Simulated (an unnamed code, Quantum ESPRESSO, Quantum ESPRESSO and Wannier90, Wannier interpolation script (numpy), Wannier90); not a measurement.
## FeB: anomalous Hall and Nernst conductivities from Wannier functions

Wanted: a Wannier model of FeB with spin–orbit coupling, checked against the run, and its Hall response.

Program: Quantum ESPRESSO and Wannier90. Level of theory: PBE, plane waves, spinors with spin–orbit coupling; Wannier interpolation. Results are calculated unless marked as measured.

This is a report of a sequence of runs, with most program output left out.

## 1. The starting structure

It takes space group Cmcm (No. 63, orthorhombic). The conventional cell has a = 2.905 Å, b = 7.584 Å, c = 2.921 Å, α = 90.00°, β = 90.00°, γ = 90.00°. Nearest to Fe lie 7 B at 2.15 to 2.18 Å. Nearest to B lie 2 B at 1.78 Å and 7 Fe at 2.15 to 2.18 Å. Farther neighbours are not listed.

The cell is taken from the Materials Project. The cell comes from a database of computed structures and need not be a phase that has been made.

## 2. The state with spin–orbit coupling

Anomalous and spin Hall currents need spin–orbit coupling here, so the states are spinors from the start. The run fixes the density and the energy scale for the windows of the Wannier step. With the coupling on, the direction of the moments lowers the symmetry and decides which components may be finite.

Starting order: parallel moments, majority spin along (0.00, 0.00, 1.00).

scf.in reads:

```
&control
  calculation = 'scf', prefix = 'w', outdir = './tmp', pseudo_dir = './pseudo'
/
&system
  ibrav = 0, nat = 4, ntyp = 2
  ecutwfc = 77
  occupations = 'smearing', smearing = 'fd', degauss = 0.003675
  nbnd = 71
  noncolin = .true., lspinorb = .true.
  starting_magnetization(1) = 0.262, angle1(1) = 0.0000, angle2(1) = 0.0000
/
&electrons
  conv_thr = 1e-09, mixing_beta = 0.4, mixing_mode = 'plain', electron_maxstep = 100
/
CELL_PARAMETERS angstrom
 1.45245122 -3.79189529 0.00000000
 1.45245122 3.79189529 0.00000000
 0.00000000 0.00000000 2.92077102
ATOMIC_SPECIES
 Fe 1.0 Fe.upf
 B 1.0 B.upf
ATOMIC_POSITIONS crystal
 Fe 0.85423014 0.14576986 0.75000000
 Fe 0.14576986 0.85423014 0.25000000
 B 0.56660974 0.43339026 0.75000000
 B 0.43339026 0.56660974 0.25000000
K_POINTS automatic
 8 8 7 0 0 0
```

Run with:

```console
OMP_NUM_THREADS=1 mpirun -n 4 pw.x -nk 4 -in scf.in > scf.out
```

The job ended after 3.5 min (4 MPI ranks of Arm Neoverse V1, shared host; 14 min of CPU time).

Read from the output:

* Fermi energy: 18.46 eV
* magnetization: 0, 0, 3.24 μB
* absolute magnetization: 3.62 μB

Spin moment in the sphere by atom:

```
atom  x (μB)  y (μB)  z (μB)  size
 Fe1    0.00    0.00    1.65  1.65
 Fe2    0.00    0.00    1.65  1.65
  B3    0.00    0.00   -0.04  0.04
  B4    0.00    0.00   -0.04  0.04
```

The run ends ferromagnetic, in the typed pattern.

## 3. Reference path

A path that lies mostly off the mesh serves as the test of the interpolation.

bands.in reads:

```
&control
  calculation = 'bands', prefix = 'w', outdir = './tmp', pseudo_dir = './pseudo', verbosity = 'low'
/
&system
  ibrav = 0, nat = 4, ntyp = 2
  ecutwfc = 77
  occupations = 'smearing', smearing = 'fd', degauss = 0.003675
  nbnd = 71
  noncolin = .true., lspinorb = .true.
  starting_magnetization(1) = 0.262, angle1(1) = 0.0000, angle2(1) = 0.0000
/
&electrons
  conv_thr = 1e-09, mixing_beta = 0.4, mixing_mode = 'plain', electron_maxstep = 100, diago_full_acc = .true.
/
CELL_PARAMETERS angstrom
 1.45245122 -3.79189529 0.00000000
 1.45245122 3.79189529 0.00000000
 0.00000000 0.00000000 2.92077102
ATOMIC_SPECIES
 Fe 1.0 Fe.upf
 B 1.0 B.upf
ATOMIC_POSITIONS crystal
 Fe 0.85423014 0.14576986 0.75000000
 Fe 0.14576986 0.85423014 0.25000000
 B 0.56660974 0.43339026 0.75000000
 B 0.43339026 0.56660974 0.25000000
K_POINTS crystal_b
6
 0.00000000 0.00000000 0.00000000 10
 -0.50000000 0.50000000 0.00000000 10
 -0.28668009 0.71331991 0.00000000 10
 0.28668009 0.28668009 0.00000000 10
 0.00000000 0.00000000 0.00000000 10
 0.00000000 0.00000000 0.50000000 10
```

Run with:

```console
OMP_NUM_THREADS=1 mpirun -n 4 pw.x -nk 4 -in bands.in > bands.out
```

Wall time 77 s (4 MPI ranks).

## 4. Non-self-consistent run

This interface needs every point of a uniform mesh, without symmetry, and many empty states for the outer window.

nscf.in reads:

```
&control
  calculation = 'nscf', prefix = 'w', outdir = './tmp', pseudo_dir = './pseudo', verbosity = 'low'
/
&system
  ibrav = 0, nat = 4, ntyp = 2
  ecutwfc = 77
  occupations = 'smearing', smearing = 'fd', degauss = 0.003675
  nbnd = 122
  noncolin = .true., lspinorb = .true.
  starting_magnetization(1) = 0.262, angle1(1) = 0.0000, angle2(1) = 0.0000
  nosym = .true., noinv = .true.
/
&electrons
  conv_thr = 1e-09, mixing_beta = 0.4, mixing_mode = 'plain', electron_maxstep = 100, diago_full_acc = .true.
/
CELL_PARAMETERS angstrom
 1.45245122 -3.79189529 0.00000000
 1.45245122 3.79189529 0.00000000
 0.00000000 0.00000000 2.92077102
ATOMIC_SPECIES
 Fe 1.0 Fe.upf
 B 1.0 B.upf
ATOMIC_POSITIONS crystal
 Fe 0.85423014 0.14576986 0.75000000
 Fe 0.14576986 0.85423014 0.25000000
 B 0.56660974 0.43339026 0.75000000
 B 0.43339026 0.56660974 0.25000000
K_POINTS crystal
125
 0.0000000000 0.0000000000 0.0000000000 0.00800000
 0.0000000000 0.0000000000 0.2000000000 0.00800000
 0.0000000000 0.0000000000 0.4000000000 0.00800000
 ... (the rest of the uniform mesh)
```

Run with:

```console
OMP_NUM_THREADS=1 mpirun -n 4 pw.x -nk 4 -in nscf.in > nscf.out
```

It took 6.2 min on 4 MPI ranks; 25 min of CPU time.

## 5. The interface to Wannier90

Overlaps between neighbouring points give spreads and the position operator; the spin matrices serve the spin current.

pw2wan.in reads:

```
&inputpp
  outdir = './tmp', prefix = 'w', seedname = 'w'
  write_mmn = .true., write_amn = .true., write_spn = .true., spn_formatted = .true.
/
```

Run with:

```console
OMP_NUM_THREADS=1 mpirun -n 4 pw2wannier90.x -in pw2wan.in > pw2wannier90.out
```

Wall time 87 s (4 MPI ranks).

## 6. Wannier90

The subspace is chosen for smoothness across the zone with the frozen states kept; with no localisation steps the functions are the projections of the trial orbitals on that subspace.

w.win reads:

```
num_wann = 52
num_bands = 106
exclude_bands = 1-16
dis_win_max = 70.07
dis_froz_max = 21.46
dis_num_iter = 100
dis_conv_tol = 1e-7
dis_mix_ratio = 0.8
num_iter = 0
conv_tol = 1e-6
conv_window = 4
num_print_cycles = 50
guiding_centres = true
spinors = true
spn_formatted = true
write_u_matrices = true
begin projections
f=0.854230,0.145770,0.750000:s;p;d
f=0.145770,0.854230,0.250000:s;p;d
f=0.566610,0.433390,0.750000:s;p
f=0.433390,0.566610,0.250000:s;p
end projections
begin unit_cell_cart
ang
 1.45245122 -3.79189529 0.00000000
 1.45245122 3.79189529 0.00000000
 0.00000000 0.00000000 2.92077102
end unit_cell_cart
begin atoms_frac
Fe 0.85423014 0.14576986 0.75000000
Fe 0.14576986 0.85423014 0.25000000
B 0.56660974 0.43339026 0.75000000
B 0.43339026 0.56660974 0.25000000
end atoms_frac
mp_grid = 5 5 5
begin kpoints
 0.0000000000 0.0000000000 0.0000000000
 0.0000000000 0.0000000000 0.2000000000
 0.0000000000 0.0000000000 0.4000000000
 ... (the rest of the uniform mesh)
end kpoints
```

Run with:

```console
OMP_NUM_THREADS=1 mpirun -n 4 wannier90.x w > wannier90.out
```

Wannier90's subspace iteration was stopped at its cap, which is common practice; the check of the interpolation is the first test of the model.

Numbers from this step:

```yaml
gauge_invariant_spread: 25.75 Å²
diagonal_spread: 0.003260 Å²
off_diagonal_spread: 21.45 Å²
total_spread: 47.20 Å²
```

## 7. Check of the interpolation

Before any sum the model is held against the path.

w.win reads:

```
(the same file with)
geninterp = true
```

Run with:

```console
OMP_NUM_THREADS=1 postw90.x w > geninterp.out
```

It took 2.2 s on 1 MPI rank.

Wannier model against the run's bands. The electronic bands at the labelled points (eV, zero at the Fermi level; # counts the bands kept):

```
  point    #16    #17    #18    #19    #20   #21   #22   #23
      Γ  -1.12  -1.11  -0.77  -0.56  -0.17  0.48  0.77  2.06
halfway  -0.95  -0.75  -0.54   0.03   0.12  0.17  1.47  1.77
      Y  -1.08  -0.45   0.17   0.27   0.30  0.35  0.77  0.98
halfway  -1.13  -0.71  -0.55  -0.29   0.33  0.47  0.58  1.26
     C0  -1.44  -1.15  -0.94  -0.59   0.66  0.70  0.88  2.15
halfway  -1.44  -1.30  -0.43  -0.39   0.55  0.72  0.92  2.06
     Σ0  -1.44  -1.15  -0.94  -0.59   0.66  0.70  0.88  2.15
halfway  -1.32  -0.89  -0.21  -0.05   0.44  1.03  1.56  1.57
      Γ  -1.12  -1.11  -0.77  -0.56  -0.17  0.48  0.77  2.06
halfway  -1.38  -0.52  -0.17  -0.02   0.11  0.51  1.28  1.81
      Z  -1.19   0.31   0.31   0.53   0.53  0.82  0.82  1.94
```

The same for DFT:

```
point    #16    #17    #18    #19    #20   #21   #22   #23
    Γ  -1.12  -1.11  -0.77  -0.56  -0.17  0.48  0.77  2.06
    Y  -1.08  -0.45   0.18   0.26   0.28  0.33  0.73  0.98
   C0  -1.45  -1.15  -0.94  -0.60   0.66  0.70  0.87  2.15
   Σ0  -1.45  -1.15  -0.94  -0.60   0.66  0.70  0.87  2.15
    Γ  -1.12  -1.11  -0.77  -0.56  -0.17  0.48  0.77  2.06
    Z  -1.20   0.31   0.31   0.53   0.53  0.82  0.82  2.00
```

This step gave:

```
miss along the path near the Fermi energy, r.m.s.  : 0.0079 eV
miss along the path near the Fermi energy, largest : 0.0634 eV
```

## 8. Hall conductivity by postw90

postw90 sums the same curvature point by point at zero temperature, here on a coarse mesh as a check of size and sign.

w.win reads:

```
(the same file with)
berry = true
berry_task = ahc
berry_kmesh = 12 12 11
berry_curv_adpt_kmesh = 3
berry_curv_adpt_kmesh_thresh = 200
fermi_energy_min = 17.4560
fermi_energy_max = 19.4560
fermi_energy_step = 0.1
```

Run with:

```console
OMP_NUM_THREADS=1 mpirun -n 4 postw90.x w > ahc.out
```

T = 0 K, mesh [12, 12, 11]. The anomalous Hall conductivity, xy by shift of the Fermi energy, zero at the Fermi energy typed for the model:

```
shift of the Fermi energy (eV)  anomalous Hall conductivity, xy (S/cm)
                        -1.000                                    -533
                        -0.900                                    -342
                        -0.800                                    -305
                        -0.700                                    -646
                        -0.600                                    -504
                        -0.500                                    -500
                        -0.400                                    -165
                        -0.300                                   -96.9
                        -0.200                                     266
                        -0.100                                    -186
                         0.000                                    -479
                         0.100                                    -398
                         0.200                                    -310
                         0.300                                    -400
                         0.400                                    -112
                         0.500                                   -70.7
                         0.600                                    -174
                         0.700                                    -147
                         0.800                                    -364
                         0.900                                   -98.4
                         1.000                                    -213
```

The scan is centred on the Fermi energy typed for the model. At zero temperature and on this coarse mesh it is a rough check: at zero shift it gives (0, 0, -479) S/cm, and the dense sum at 300 K, made further on, gives (0, 0, -325) at a Fermi energy moved by +16 meV.

(Continued in part 2 of 2.)

[Logs and program files are shortened in this print: banners, set-up blocks, solver, clock and traceback lines can be left out without a mark of their own.]

[Logs are printed without paths, hosts, clocks, repeated set-up lines and the standing remarks that a program may print on its own settings, such as how far it seeks lower states.]

[Hosts, paths, dates, database ids (printed as entryN), source tags and the programs' standing remarks are cut or masked in the printed files.]

[Where a cell is said to come from a database of computed structures, the database is the Materials Project.]

[Lattice constants of own cells that a recipe calls measured were typed without a cited source.]

[This study's Quantum ESPRESSO runs used version 7.5.]
